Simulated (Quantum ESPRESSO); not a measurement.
# Calculated records

BeSe: optical spectrum from first principles. It takes space group F-43m (No. 216, cubic). The conventional cell has a = 5.070 Å, b = 5.070 Å, c = 5.070 Å, α = 90.00°, β = 90.00°, γ = 90.00°. Nearest to Se lie 4 Be at 2.20 Å. Nearest to Be lie 4 Se at 2.20 Å. Farther neighbours and most contacts between anions are not listed. The calculation used DFT, PBE, plane waves with norm-conserving potentials (PseudoDojo), scalar-relativistic, independent-particle optical response without local fields and without the non-local commutator (and 2 further levels or steps) in Quantum ESPRESSO 7.5, with response mesh 12×12×12, line width 0.3 eV, cutoff 90 Ry in one of its runs. The electronic dielectric constant ε∞, mean over x, y and z (by symmetry where fewer were run) (independent particles) is 6.08. The main peak of Im epsilon, first axis is 6.26 eV. It took 4 runs, 9.3 min in all on 4 MPI ranks of Arm Neoverse V1, shared host (the runs of this entry). At this level (PBE, independent particles) BeSe has ε∞ = 6.08 and n = 2.48 at 1550 nm, and Im ε peaks at 6.3 eV. Distinct maxima of Im ε, read by a parabola through the highest points, lie at 6.26 eV (20), 6.97 eV (15) and 10.93 eV (2.5). The database entry behind the starting cell differs from later determinations by our own check (about 1.3 % short). Excitons and phonon-assisted transitions are missing, and so are local fields; PBE gaps are as a rule too small, which pulls the onset down and ε∞ up. epsilon.x leaves out the commutator of the non-local potential, so its intensities are off, as a rule too high.

[Hosts, paths, dates, database ids (printed as entryN), source tags and the programs' standing remarks are cut or masked in the printed files.]
